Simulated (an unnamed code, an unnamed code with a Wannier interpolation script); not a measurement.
# RbCaH3 (Pm-3m): what limits a Wannier interpolation of GW

Wanted: errors and cost of interpolated bands of RbCaH3 (Pm-3m) under coarser or faulty settings.

Calculated with the unnamed code; maximally localised Wannier functions, LDA, plane waves, PAW.

Most raw output is cut from this account.

### Step 1. The starting structure

Symmetry: Pm-3m, No. 221, cubic system. The conventional cell has a = 4.547 Å, b = 4.547 Å, c = 4.547 Å, α = 90.00°, β = 90.00°, γ = 90.00°. Rb has 12 H at 3.22 Å nearest. Nearest to Ca lie 6 H at 2.27 Å. H has 2 Ca at 2.27 Å and 8 H at 3.22 Å and 4 Rb at 3.22 Å nearest. Farther neighbours are not listed.

The cell and positions come from the Crystallography Open Database and are kept as given unless a step says otherwise. The default PAW set here is soft_2. Its files were made with PBE.

### Step 2. Wannier model on 8×8×8

Localised functions give a small Hamiltonian that interpolates between mesh points at no cost.

Contents of input.yaml:

```yaml
crystal:
  lattice:
    - [4.547, 0.0, 0.0]
    - [0.0, 4.547, 0.0]
    - [0.0, 0.0, 4.547]
  atoms:
    - { symbol: Rb, position: [0.0, 0.0, 0.0] }
    - { symbol: Ca, position: [0.5, 0.5, 0.5] }
    - { symbol: H, position: [0.0, 0.5, 0.5] }
    - { symbol: H, position: [0.5, 0.0, 0.5] }
    - { symbol: H, position: [0.5, 0.5, 0.0] }
kpoints:
  mp_grid: { grid: [4, 4, 4] }
hamiltonian:
  xc: lda
scf:
  occupations: { method: fixed }
  n_extra_bands: 50
output:
  wannier:
    kmesh: [8, 8, 8]
    projections:
      - { species: Ca, l: s, shell: 4 }
      - { species: H, l: s, shell: 1 }
      - { species: Rb, l: s, shell: 5 }
    minimise: true
    write_hr: true
    seedname: w
    conv_tol: 1.0e-07
    max_iter: 4000
    disentanglement:
      window: [-1.14, 19.08]
      frozen_window: [-1.14, 5.95]
      conv_tol: 1.0e-08
```

Command:

```sh
> dft run input.yaml --threads 4 --pin off --max-ram 18432MiB --backend cpu --events-out ev --progress --plain --runs-dir out
```

Elapsed: 15 s, on 4 threads of Arm Neoverse V1, shared host; peak memory 1.2 GiB.

Numbers from this step:

- gauge-invariant spread: 18.32 Å²
- diagonal spread: 0.8399 Å²
- off-diagonal spread: 0.5325 Å²
- total spread: 19.70 Å²
- least projectability: 9.27e-7
- localisation steps: 23
- disentanglement steps: 257
- r.m.s. interpolation error: 0.004233 eV
- r.m.s. error near the gap: 0.004394 eV

Near the gap the model misses directly solved bands by 4.4 meV r.m.s. and by 29 meV at most in the window tested. This tests the starting bands, not the corrections carried with them.

### Step 3. Wannier model on 4×4×4

Edit input.yaml of step 2 so:

```diff
@@ -20,3 +20,3 @@
   wannier:
-    kmesh: [8, 8, 8]
+    kmesh: [4, 4, 4]
     projections:
```

The job ended after 3.6 s (4 threads; peak memory 0.38 GiB).

The run ended with an error after its SCF cycle had converged; no result of it is taken.

The program's message: “Error: <dir> a combination of the trial orbitals is all but absent from the optimal subspace at ik = 42: its weight there is 1.1e-15 of the largest combination's or less, which the computation cannot …”

### Step 4. A faulty Wannier input

Edit input.yaml of step 3 so:

```diff
@@ -31,4 +31,4 @@
     disentanglement:
-      window: [-1.14, 19.08]
-      frozen_window: [-1.14, 5.95]
+      window: [-1.14, 4.75]
+      frozen_window: [-1.14, 4.55]
       conv_tol: 1.0e-08
```

It took 2.9 s on 4 threads; peak memory 0.38 GiB.

The self-consistent loop converged; the step after it was not made. The program's words: output.wannier: at mesh point 0 (counted from 0) output.wannier.disentanglement.window holds 3 states for 5 functions, beside 0 of inner shells that are left out. Raise the window's top, and output.wannier.disentanglement.top_band where it is typed. No Wannier file is written

The fault put into this input: an outer window with too few states.

### Step 5. G0W0: 4×4×4 mesh, 353 empty bands, screening to 140 eV

Now the one-shot GW correction: screening in the RPA, then the self-energy of the levels asked for.

This step: G0W0 on LDA, plane waves, PAW.

input.yaml, the sections that differ from step 4:

```yaml
scf:
  occupations: { method: fixed }
gw:
  n_empty_bands: 353
  ecut_chi: 140.0
  qp_bands: [v3, c1]
  screening: { model: contour_deformation }
# crystal, kpoints, hamiltonian: as in step 4
# output: removed
```

The job ended after 62 s (4 threads; peak memory 1.1 GiB; 3.9 min of CPU time).

The G0W0 gap on the mesh is 5.511 eV.

### Step 6. G0W0: 2×2×2 mesh, 353 empty bands, screening to 140 eV

Edit input.yaml of step 5 so:

```diff
@@ -12,3 +12,3 @@
 kpoints:
-  mp_grid: { grid: [4, 4, 4] }
+  mp_grid: { grid: [2, 2, 2] }
 hamiltonian:
```

Elapsed: 9.3 s, on 4 threads; peak memory 1.1 GiB; 33 s of CPU time.

The G0W0 gap on the mesh is 5.262 eV.

### Step 7. G0W0: 4×4×4 mesh, 164 empty bands, screening to 84 eV, plasmon pole

input.yaml, the sections that differ from step 6:

```yaml
kpoints:
  mp_grid: { grid: [4, 4, 4] }
gw:
  n_empty_bands: 164
  ecut_chi: 84
  qp_bands: [v3, c1]
  screening: { model: godby_needs }
# crystal, hamiltonian, scf: as in step 6
```

It took 17 s on 4 threads; peak memory 0.54 GiB.

The G0W0 gap on the mesh is 5.501 eV.

### Step 8. Interpolated results

Times are wall times on 4 threads of Arm Neoverse V1, shared host, good to a factor of about two.

```csv
GW mesh,empty bands,cutoff (eV),frequency,gap on mesh (eV),gap over zone (eV),direct gap (eV),valence width (eV),GW time
4×4×4,353,140,contour deformation,5.511,5.511,5.558,2.623,62 s
2×2×2,353,140,contour deformation,5.262,5.270,5.330,2.756,9.3 s
4×4×4,164,84,plasmon pole,5.501,5.501,5.553,2.898,17 s
```

### Step 9. Results

| Item | Value |
| --- | --- |
| 4×4×4 mesh, 353 empty bands, screening to 140 eV | 5.51 eV |
| 2×2×2 mesh, 353 empty bands, screening to 140 eV | 5.27 eV |
| 4×4×4 mesh, 164 empty bands, screening to 84 eV, plasmon pole | 5.50 eV |

What this shows: The largest change, −0.24 eV in the gap over the zone, comes with 2×2×2 mesh, 353 empty bands, screening to 140 eV. The first run is a reference, not a converged one, and where a row moves several settings no single cause can be named. Rows on another GW mesh add that mesh's corrections to the bands of the one model. With 2×2×2 mesh, 353 empty bands, screening to 140 eV the gap over the zone moves by −0.24 eV and that on the mesh by −0.25 eV. With 4×4×4 mesh, 164 empty bands, screening to 84 eV, plasmon pole the gap over the zone moves by −0.01 eV and that on the mesh by −0.01 eV. Gaps over the zone and on the mesh differ where an edge lies off the mesh, or where a GW run starts from another density: the starting gap over the zone is 2.933 eV, on the GW meshes it is 2.933 eV and 2.920 eV. This is the ideal cubic cell; many perovskites, halides above all, are cubic only on average, and local tilts or off-centring can widen the gap. The many-body steps are scalar-relativistic: spin-orbit coupling is not in them.

[Paths, hosts, dates, memory and timing lines, banners, echoed tables and standing remarks are left out of the program output.]

[Logs are printed without paths, hosts, clocks, repeated set-up lines and the standing remarks that a program may print on its own settings, such as how far it seeks lower states.]

[Runs of the session that timed out or met a known fault of the program may be left out.]

[Hosts, paths, dates, database ids (printed as entryN), source tags and the programs' standing remarks are cut or masked in the printed files.]
